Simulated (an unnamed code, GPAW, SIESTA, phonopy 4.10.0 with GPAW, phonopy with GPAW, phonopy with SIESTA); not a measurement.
# NaCl (Pm-3m): zone-centre modes from displaced atoms, part 2 of 3

Wanted: relaxed cell and Γ modes of NaCl (Pm-3m), from more than one program.

unnamed code; DFT LDA, scalar-relativistic, plane waves, PAW (first level; the others are named where they enter).

So far. Step 4 (Relaxation): Little changed from the start: no atom moved by 0.005 Å and no cell edge by 0.1 %. Step 5 (Tight relaxation): The pressure is down to 8.1e-5 GPa, small enough for phonons.

## Step 6: Reference phonons by linear response

Linear response needs no supercell and no finite shift, so it serves as the reference. The response to a field is asked too, for the Born charges and infrared strengths.

Input file input.yaml:

```yaml
crystal:
  lattice:
    - [3.3686314484, 0.0, 0.0]
    - [0.0, 3.3686314484, 0.0]
    - [0.0, 0.0, 3.3686314484]
  atoms:
    - { symbol: Na, position: [0.0, 0.0, 0.0] }
    - { symbol: Cl, position: [0.5, 0.5, 0.5] }
kpoints:
  mp_grid: { grid: [8, 8, 8] }
hamiltonian:
  xc: lda
scf:
  occupations: { method: fixed }
output:
  eigenvalues: true
phonons:
  method: dfpt
  dielectric: true
  rigid_motions: translations
```

The run is started by

```
dft run input.yaml --threads 2 --pin off --max-ram 5120MiB --backend cpu --events-out ev --progress --plain --runs-dir out
```

Numbers of over 12 decimals in the logs are rounded to 6 here.

The log of the run:

```text
[...]
Crystal: 2 atoms, lattice volume = 38.226 Å³
Basis set: ecut = 420 eV, 739 PW (Γ), exchange–correlation on 48×48×48 points (8 copies of the dense FFT grid, shifted against one another)
Bands: 12, of which v1, the nominal top of the filled ones, is band 8 counted from 1 (7 counted from 0)
Symmetry: 48 space group operations
k-points: 75 of 512 (irreducible under 8 space group operations, time reversal used)
[...]
SCF iter   1: F=—  HF=-2514.074322 eV  |F-HF|=—  |Δ(HF+E_count)|=         —  Δρ=7.86e-3  dr2=1.63e-2  ethr=1.77e-3  ⟨swp⟩=5.0  Hψ=4530  notcnv=0  defer=118
[...]
SCF iter   8: F=-2514.063962 eV  HF=-2514.063962 eV  |F-HF|=4.55e-11  |Δ(HF+E_count)|=  2.32e-10  Δρ=3.26e-7  dr2=5.44e-11  ethr=1.00e-12  ⟨swp⟩=5.6  Hψ=3751  notcnv=0
SCF 1 converged in 8 iterations: F = -2514.063962 eV  dr2 = 5.44e-11
[...]
DFPT response loops at Γ: preconditioner auto → none (the input reference at scf.mixing.eps_inf says where Resta's filter doesn't serve); β = 0.50; Broyden in place of MSR1
── the response to a field inside a basis, on 8×8×8 k-points: an SCF that follows is theirs, and a resumed run solves both again ──
Bands: 9, of which v1, the nominal top of the filled ones, is band 8 counted from 1 (7 counted from 0)
k-points: 20 of 512
[...]
Eigensolver: Dense (20 Hₖ)
SCF iter   1: F=—  HF=-2514.063260 eV  |F-HF|=—  |Δ(HF+E_count)|=         —  Δρ=1.13e-4  dr2=6.52e-7  ethr=1.00e-1
[...]
SCF iter   3: F=-2514.063260 eV  HF=-2514.063260 eV  |F-HF|=9.91e-11  |Δ(HF+E_count)|=   9.20e-8  Δρ=7.29e-6  dr2=3.29e-9  ethr=8.80e-10
SCF 1 converged in 3 iterations: F = -2514.063260 eV  dr2 = 3.29e-9
[...]
SCF converged after 8 iterations
Free energy (F): -2514.063962 eV
[...]
Internal energy: -2514.063962 eV  (E = F + TS)
E sigma→0 (E₀):  -2514.063962 eV
Fermi energy:    3.219871 eV
[...]
--- Band table (eV; the first three rows and the last of 75) ---
  k-point 0: bands = [... 4 lower, -10.5673, 2.6057, 2.6057, 2.6057, 7.2268, 11.2794, 11.2794, 18.9834]
  k-point 1: bands = [... 4 lower, -10.4996, 1.9903, 2.6453, 2.6453, 7.7256, 11.4621, 11.7417, 17.6577]
  k-point 2: bands = [... 4 lower, -10.3282, 0.8528, 2.7438, 2.7438, 8.6574, 11.9936, 12.5912, 16.2411]
  k-point 74: bands = [... 4 lower, -9.3298, 0.9326, 0.9326, 0.9326, 9.9408, 9.9408, 9.9408, 15.4414]
--- Phonons (Γ-DFPT): 2 representative perturbations + reference, on 75 of 512 k-points (Σ response iterations 7) ---
  k mesh reduced under 8 symmetry operations, with k and −k counted as one. Each operation leaves every solved perturbation unchanged. A smaller set is not considered because the run solves the response to a homogeneous field
  ASR residual: 3.980e-4 → 0.000e0 eV/Å²; symmetrization residual: 1.044e-6 eV/Å²
  ASR residual per site (eV/Å²): 1.18e-4 3.98e-4
  Γ frequencies (cm⁻¹): 0.00 0.00 0.00 113.16 113.16 113.16
  ε∞ (high-frequency dielectric tensor):
        2.887836     0.000000     0.000000
        0.000000     2.887836     0.000000
        0.000000     0.000000     2.887836
  ε⁰ (static dielectric tensor: ions relaxed, cell fixed):
       12.693570     0.000000    -0.000000
        0.000000    12.693570     0.000000
       -0.000000     0.000000    12.693570
  ε⁰ − ε∞ (ionic part):
        9.805734     0.000000    -0.000000
        0.000000     9.805734     0.000000
       -0.000000     0.000000     9.805734
  softest optical mode at Γ: 113.16 cm⁻¹; the repairs (sum rule, projections) moved no ω² at Γ by more than (1.77 cm⁻¹)²
  Born effective charges Z* (e; rows j = field, columns β = displacement):
    site 0:
         1.16636   -0.00000   -0.00000
         0.00000    1.16636    0.00000
        -0.00000    0.00000    1.16636
    site 1:
        -1.16636    0.00000    0.00000
        -0.00000   -1.16636    0.00000
         0.00000    0.00000   -1.16636
  Z* charge neutrality: 1.236e-3 e pre-enforcement
  solved inside a basis spanned on kpoints, on 8×8×8 k-points, its susceptibility summed on 12×12×12: ε∞ is read to err by 6.2e-3, Z* by 1.0e-2 e (field_mesh: kpoints solves on kpoints); Z* is corrected for what the basis lacks
  optical modes at Γ without the LO–TO term, one row a degenerate level:
      ω (cm⁻¹)  modes    IR ((D/Å)²/amu)
        113.16      3             6.7516
  optical modes at Γ + LO–TO along q̂ = [1.0000, 0.0000, 0.0000]:
      ω (cm⁻¹)  modes    IR ((D/Å)²/amu)
        113.16      2             4.5011
        237.25      1             2.2505
  optical modes at Γ + LO–TO along q̂ = [0.0000, 1.0000, 0.0000]:
      ω (cm⁻¹)  modes    IR ((D/Å)²/amu)
        113.16      2             4.5011
        237.25      1             2.2505
  optical modes at Γ + LO–TO along q̂ = [0.0000, 0.0000, 1.0000]:
      ω (cm⁻¹)  modes    IR ((D/Å)²/amu)
        113.16      2             4.5011
        237.25      1             2.2505
```

Run time: 20 s. Hardware: 2 threads of Arm Neoverse N1, shared host; peak memory 0.37 GiB; 32 s of CPU time.

Worked out from the results:

```
sum-rule residual before enforcement             : 3.98e-4 eV/Å²
miss of the charge sum rule                      : 0.001236 e
estimated error of the dielectric tensor         : 0.006231
estimated error of the Born charges              : 0.01027 e
highest optical zone-centre mode (no LO-TO term) : 113.2 cm⁻¹
lowest optical zone-centre mode                  : 113.2 cm⁻¹
mean high-frequency dielectric constant          : 2.888
largest Born charge in size (third of the trace) : 1.166 e
mean static dielectric constant                  : 12.69
highest mode moved by the LO-TO term             : 237.2 cm⁻¹
```

No LO-TO term; unit eigenvectors of the mass-weighted matrix. Modes at Γ, with each element's share of the kinetic energy:

| mode | frequency (cm⁻¹) | symmetry | Na % | Cl % |
| --- | --- | --- | --- | --- |
| 1 | 0.0 | T1u | 39 | 61 |
| 2 | 0.0 | T1u | 39 | 61 |
| 3 | 0.0 | T1u | 39 | 61 |
| 4 | 113.2 | T1u | 61 | 39 |
| 5 | 113.2 | T1u | 61 | 39 |
| 6 | 113.2 | T1u | 61 | 39 |

Displacements in mode 5 (113.2 cm⁻¹), the largest set to 1:
```
Na1  0.00  0.08  1.00
Cl2  0.00 -0.05 -0.65
```

Transverse modes. Infrared lines, with heights relative to the strongest:

| position (cm⁻¹) | label | IR intensity ((D/Å)²/amu), degenerate modes summed, relative |
| --- | --- | --- |
| 113 | T1u | 100 |

The lowest optical mode at Γ lies at 113 cm⁻¹.

## Step 7: Forces on displaced atoms, GPAW LDA

At the zone centre all cells move alike, so single atoms of the unit cell are moved, by 0.02 Å along the few directions that symmetry leaves unlike. Plane waves don't move with the atoms and converge with the cutoff; the PAW setups add fixed atomic parts.

This step: DFT LDA, scalar-relativistic, plane waves, GPAW PAW setups (GPAW 26.7.0).

Input file forces.py:

```python
import os
import numpy as np
from ase.io import read, write
from gpaw import GPAW, PW, FermiDirac
from glob import glob
from ase.parallel import parprint, world

def calculator(label):
    return GPAW(mode=PW(500), xc='LDA', kpts={'size': (8, 8, 8), 'gamma': True}, occupations=FermiDirac(0.01),
                convergence={'forces': 1e-4, 'density': 1e-7}, maxiter=200, txt=label + '.txt')

forces = []
for name in sorted(glob('POSCAR-*')):
    atoms = read(name, format='vasp')
    atoms.calc = calculator(name.replace('POSCAR', 'disp'))
    forces.append(atoms.get_forces())
    parprint(name, 'energy', round(atoms.get_potential_energy(), 6), 'eV  largest force', round(float(abs(forces[-1]).max()), 5), 'eV/A', flush=True)
if world.rank == 0:
    np.save('forces.npy', np.array(forces))
```

Input file POSCAR:

```
Na Cl
 1.0000000000000000
     3.3686314484204543    0.0000000000000000   -0.0000000000000000
     0.0000000000000000    3.3686314484204543    0.0000000000000000
     0.0000000000000000    0.0000000000000000    3.3686314484204543
 Na  Cl 
   1   1
Direct
 -0.0000000000000000 -0.0000000000000000  0.0000000000000000
  0.4999999999999999  0.4999999999999999  0.4999999999999999
```

Input file displace.py:

```python
import phonopy
from phonopy.interface.calculator import read_crystal_structure, write_supercells_with_displacements

cell, info = read_crystal_structure('POSCAR', interface_mode='vasp')
ph = phonopy.Phonopy(cell, supercell_matrix=[1, 1, 1], primitive_matrix='P')
ph.generate_displacements(distance=0.02)
write_supercells_with_displacements('vasp', ph.supercell, ph.supercells_with_displacements)
ph.save('phonopy_disp.yaml')
print(len(ph.supercells_with_displacements), 'displaced supercells of', len(ph.supercell), 'atoms')
```

The run is started by

```
python displace.py
mpirun -n 2 gpaw python forces.py
```

The log of the run:

```text
POSCAR-001 energy -7.123017 eV  largest force 0.01363 eV/A
POSCAR-002 energy -7.123017 eV  largest force 0.01363 eV/A
```

Numbers from this step:

```yaml
net_force_left_over_by_displaced_cell: 0, 2.00e-5 eV/Å
```

The largest force component is 0.014 eV/Å.

## Step 8: From forces to phonons, GPAW LDA

Forces over shifts give the constants, symmetry fills in the rest, and the drift of the forces is removed so that the acoustic modes vanish at Γ.

Input file phonons.py:

```python
import numpy as np
import phonopy

ph = phonopy.load('phonopy_disp.yaml', produce_fc=False, is_nac=False)
f = np.load('forces.npy')
ph.forces = f - f.mean(axis=1, keepdims=True)
ph.produce_force_constants()
ph.symmetrize_force_constants()
ph.run_qpoints([[0, 0, 0]])
print('THz', np.round(ph.qpoints.frequencies[0], 3))
ph.set_irreps([0, 0, 0], degeneracy_tolerance=0.05)
ph.show_irreps()
```

The run is started by

```
python phonons.py
```

The log of the run:

```text
THz [-0.     0.     0.     3.456  3.456  3.456]

-------------------------------
  Irreducible representations
-------------------------------
q-point: [0. 0. 0.]
Point group: m-3m
Point group at q-point: m-3m

Original rotation matrices:

     1         2         3         4         5         6
 --------  --------  --------  --------  --------  --------
  1  0  0  -1  0  0   0 -1  0   0  1  0  -1  0  0   1  0  0
  0  1  0   0 -1  0   1  0  0  -1  0  0   0 -1  0   0  1  0
  0  0  1   0  0 -1   0  0  1   0  0 -1   0  0  1   0  0 -1

     7         8         9        10        11        12
 --------  --------  --------  --------  --------  --------
  0  1  0   0 -1  0   1  0  0  -1  0  0   0 -1  0   0  1  0
 -1  0  0   1  0  0   0 -1  0   0  1  0  -1  0  0   1  0  0
  0  0  1   0  0 -1   0  0 -1   0  0  1   0  0 -1   0  0  1

    13        14        15        16        17        18
 --------  --------  --------  --------  --------  --------
 -1  0  0   1  0  0   0  1  0   0 -1  0   0  0  1   0  0 -1
  0  1  0   0 -1  0   1  0  0  -1  0  0   1  0  0  -1  0  0
  0  0 -1   0  0  1   0  0 -1   0  0  1   0  1  0   0 -1  0

    19        20        21        22        23        24
 --------  --------  --------  --------  --------  --------
  0  0  1   0  0 -1   0  0  1   0  0 -1   0  0  1   0  0 -1
  0 -1  0   0  1  0  -1  0  0   1  0  0   0  1  0   0 -1  0
  1  0  0  -1  0  0   0 -1  0   0  1  0  -1  0  0   1  0  0

    25        26        27        28        29        30
 --------  --------  --------  --------  --------  --------
  0  0 -1   0  0  1   0  0 -1   0  0  1   0  0 -1   0  0  1
  1  0  0  -1  0  0   0 -1  0   0  1  0  -1  0  0   1  0  0
  0 -1  0   0  1  0  -1  0  0   1  0  0   0  1  0   0 -1  0

    31        32        33        34        35        36
 --------  --------  --------  --------  --------  --------
  0  0 -1   0  0  1   0  1  0   0 -1  0   1  0  0  -1  0  0
[...]
37        38        39        40        41        42
 --------  --------  --------  --------  --------  --------
[...]
43        44        45        46        47        48
 --------  --------  --------  --------  --------  --------
[...]
Transformation matrix:

 1.000  0.000  0.000
 0.000  1.000  0.000
 0.000  0.000  1.000

Rotation matrices after transformation matrix:

     E         i        C4        S4       C4^2       sgh
 --------  --------  --------  --------  --------  --------
[...]
C4        S4       C4^2       sgh       C2        sgd
 --------  --------  --------  --------  --------  --------
[...]
C4^2       sgh       C2        sgd       C3        S6
 --------  --------  --------  --------  --------  --------
[...]
C2        sgd       C3        S6        C4        S4
 --------  --------  --------  --------  --------  --------
[...]
C3        S6        C2        sgd       C3        S6
 --------  --------  --------  --------  --------  --------
[...]
C4        S4        C3        S6        C4        S4
 --------  --------  --------  --------  --------  --------
[...]
0  1  0   0 -1  0   0  0  1   0  0 -1   0  0  1   0  0 -1
  1  0  0  -1  0  0   1  0  0  -1  0  0   0 -1  0   0  1  0

    C3        S6        C2        sgd       C3        S6
 --------  --------  --------  --------  --------  --------
  0 -1  0   0  1  0  -1  0  0   1  0  0   0 -1  0   0  1  0
  0  0  1   0  0 -1   0  0  1   0  0 -1   0  0 -1   0  0  1
 -1  0  0   1  0  0   0  1  0   0 -1  0   1  0  0  -1  0  0

    C2        sgd       C3        S6        C4        S4
 --------  --------  --------  --------  --------  --------
 -1  0  0   1  0  0   0  1  0   0 -1  0   1  0  0  -1  0  0
  0  0 -1   0  0  1   0  0 -1   0  0  1   0  0 -1   0  0  1
  0 -1  0   0  1  0  -1  0  0   1  0  0   0  1  0   0 -1  0

Character table:

  1 (   0.000): T1u
    ( 3,   0.0) ( 3, 180.0) ( 1,   0.0) ( 1, 180.0) ( 1, 180.0) ( 1,   0.0)
    ( 1,   0.0) ( 1, 180.0) ( 1, 180.0) ( 1,   0.0) ( 1, 180.0) ( 1,   0.0)
    ( 1, 180.0) ( 1,   0.0) ( 1, 180.0) ( 1,   0.0) ( 0,   0.0) ( 0,   0.0)
    ( 1, 180.0) ( 1,   0.0) ( 0,   0.0) ( 0,   0.0) ( 1,   0.0) ( 1, 180.0)
    ( 0,   0.0) ( 0,   0.0) ( 1, 180.0) ( 1,   0.0) ( 0,   0.0) ( 0,   0.0)
    ( 1,   0.0) ( 1, 180.0) ( 0,   0.0) ( 0,   0.0) ( 1,   0.0) ( 1, 180.0)
    ( 0,   0.0) ( 0,   0.0) ( 1, 180.0) ( 1,   0.0) ( 0,   0.0) ( 0,   0.0)
    ( 1, 180.0) ( 1,   0.0) ( 0,   0.0) ( 0,   0.0) ( 1,   0.0) ( 1, 180.0)

  4 (   3.456): T1u
    ( 3,   0.0) ( 3, 180.0) ( 1,   0.0) ( 1, 180.0) ( 1, 180.0) ( 1,   0.0)
    ( 1,   0.0) ( 1, 180.0) ( 1, 180.0) ( 1,   0.0) ( 1, 180.0) ( 1,   0.0)
    ( 1, 180.0) ( 1,   0.0) ( 1, 180.0) ( 1,   0.0) ( 0,   0.0) ( 0,   0.0)
    ( 1, 180.0) ( 1,   0.0) ( 0,   0.0) ( 0,   0.0) ( 1,   0.0) ( 1, 180.0)
    ( 0,   0.0) ( 0,   0.0) ( 1, 180.0) ( 1,   0.0) ( 0,   0.0) ( 0,   0.0)
    ( 1,   0.0) ( 1, 180.0) ( 0,   0.0) ( 0,   0.0) ( 1,   0.0) ( 1, 180.0)
    ( 0,   0.0) ( 0,   0.0) ( 1, 180.0) ( 1,   0.0) ( 0,   0.0) ( 0,   0.0)
    ( 1, 180.0) ( 1,   0.0) ( 0,   0.0) ( 0,   0.0) ( 1,   0.0) ( 1, 180.0)
```

Worked out from the results:

- highest optical zone-centre mode (no LO-TO term): 115.3 cm⁻¹
- lowest optical zone-centre mode: 115.3 cm⁻¹

No LO-TO term; unit eigenvectors of the mass-weighted matrix. The modes at Γ (shares of kinetic energy by element, %):

| mode | frequency (cm⁻¹) | symmetry | Na % | Cl % |
| --- | --- | --- | --- | --- |
| 1 | 0.0 | T1u | 39 | 61 |
| 2 | 0.0 | T1u | 39 | 61 |
| 3 | 0.0 | T1u | 39 | 61 |
| 4 | 115.3 | T1u | 61 | 39 |
| 5 | 115.3 | T1u | 61 | 39 |
| 6 | 115.3 | T1u | 61 | 39 |

The highest optical mode goes from 113.2 cm⁻¹ in the first level to 115.3 cm⁻¹ in the same cell.

## Step 9: Side by side: unnamed-code LDA and GPAW LDA 500

Modes are matched by rank at each shared wavevector, so modes of unlike symmetry can be paired where their order differs.

Numbers from this step:

```yaml
root_mean_square_difference: 2.11 cm⁻¹
largest_difference: 2.11 cm⁻¹
```

Mode numbers are those of the first run; the acoustic modes at Γ are left out. Frequencies side by side, by row:

| q (reciprocal lattice) | mode | unnamed-code LDA (cm⁻¹) | GPAW LDA 500 (cm⁻¹) |
| --- | --- | --- | --- |
| 0 0 0 | 4 | 113.2 | 115.3 |
| 0 0 0 | 5 | 113.2 | 115.3 |
| 0 0 0 | 6 | 113.2 | 115.3 |

The largest difference on the solved modes is 2.1 cm⁻¹, 1.9 % of the first level's highest frequency.

## Step 10: Relaxing the cell, SIESTA LDA DZP

A level has its own equilibrium cell, which is sought here; levels that aren't relaxed below take the first one's cell. Strictly confined atomic orbitals (DZP) keep the basis small; forces then carry an error of the basis and a ripple from the real-space grid.

This step: DFT LDA, numerical atomic orbitals (DZP), PseudoDojo norm-conserving pseudopotentials converted to PSML (SIESTA 5.4.2).

Input file relax.py:

```python
import os
import numpy as np
from ase.io import read, write
from ase.units import Rydberg
from ase.calculators.siesta import Siesta
from ase.calculators.siesta.parameters import Species
from ase.constraints import FixSymmetry
from ase.optimize import BFGS
from ase.filters import FrechetCellFilter

def calculator(label):
    return Siesta(label='siesta', directory=label, command='mpirun -n 2 siesta < PREFIX.fdf > PREFIX.out', xc='PW92', basis_set='DZP',
                  energy_shift=0.02 * Rydberg, mesh_cutoff=800 * Rydberg, spin='non-polarized', pseudo_path=os.path.abspath('pseudo'), symlink_pseudos=True,
                  species=[Species(symbol=e, basis_set='DZP', pseudopotential=e + '.psml') for e in ['Na', 'Cl']],
                  fdf_arguments={'kgrid.MonkhorstPack': ['8 0 0 0.0', '0 8 0 0.0', '0 0 8 0.0'], 'SCF.DM.Tolerance': 1e-6, 'MaxSCFIterations': 200, 'SCF.MustConverge': True,
                                 'ElectronicTemperature': '0.01 eV', 'SCF.Mixer.Weight': 0.2, 'SCF.Mixer.History': 8, 'Diag.ParallelOverK': True,
                                 'Grid.CellSampling': ['0.5 0.5 0.0', '0.5 0.0 0.5', '0.0 0.5 0.5']})

atoms = read('POSCAR')
atoms.set_constraint(FixSymmetry(atoms, symprec=1e-3))
atoms.calc = calculator('relax')
opt = BFGS(FrechetCellFilter(atoms), trajectory='relax.traj')
if not opt.run(fmax=0.002, steps=80):
    raise RuntimeError('relaxation not converged')
print('cell', atoms.cell.cellpar().round(4), 'volume per atom', round(atoms.get_volume() / len(atoms), 4))
```

POSCAR is that of step 7.

The run is started by

```
python relax.py
```

The log of the run:

```text
[clock times left out]
Step          Energy          fmax
BFGS:    0    -1688.838453        0.368371
BFGS:    1    -1688.843976        0.330757
BFGS:    2    -1688.867711        0.011986
BFGS:    3    -1688.867741        0.000920
cell [ 3.2801  3.2801  3.2801 90.     90.     90.    ] volume per atom 17.6451
```

Relaxation path:

| step | energy less that of the first step (eV) | volume (Å³) |
| --- | --- | --- |
| 1 | 0.0000 | 38.23 |
| 2 | -0.0055 | 37.93 |
| 3 | -0.0293 | 35.38 |
| 4 | -0.0293 | 35.29 |

| conventional cell, symmetrised | before | after | change |
| --- | --- | --- | --- |
| a (Å) | 3.369 | 3.280 | -2.6 % |
| b (Å) | 3.369 | 3.280 | -2.6 % |
| c (Å) | 3.369 | 3.280 | -2.6 % |
| volume (Å³/atom) | 19.11 | 17.65 | -7.7 % |

The relaxed structure:

```cif
data_structure
_symmetry_space_group_name_H-M 'P 1'
_symmetry_Int_Tables_number 1
_cell_length_a 3.2801
_cell_length_b 3.2801
_cell_length_c 3.2801
_cell_angle_alpha 90.000
_cell_angle_beta 90.000
_cell_angle_gamma 90.000
_cell_volume 35.29
loop_
_atom_site_label
_atom_site_type_symbol
_atom_site_fract_x
_atom_site_fract_y
_atom_site_fract_z
_atom_site_occupancy
Na1 Na 0.00000 0.00000 0.00000 1
Cl2 Cl 0.50000 0.50000 0.50000 1
```

Worked out from the results:

| Item | Value |
| --- | --- |
| volume per atom | 17.65 Å³ |

Its volume is 7.7 % below that of the first level, more than one functional should allow: the basis or the potentials of one of the two are at fault.

(Part 2 of 3 ends here.)

[Host names and launcher messages were left out of these logs when they were recorded.]

[Logs are printed without paths, hosts, clocks, repeated set-up lines and the standing remarks that a program may print on its own settings, such as how far it seeks lower states.]

[Hosts, paths, dates, database ids (printed as entryN), source tags and the programs' standing remarks are cut or masked in the printed files.]
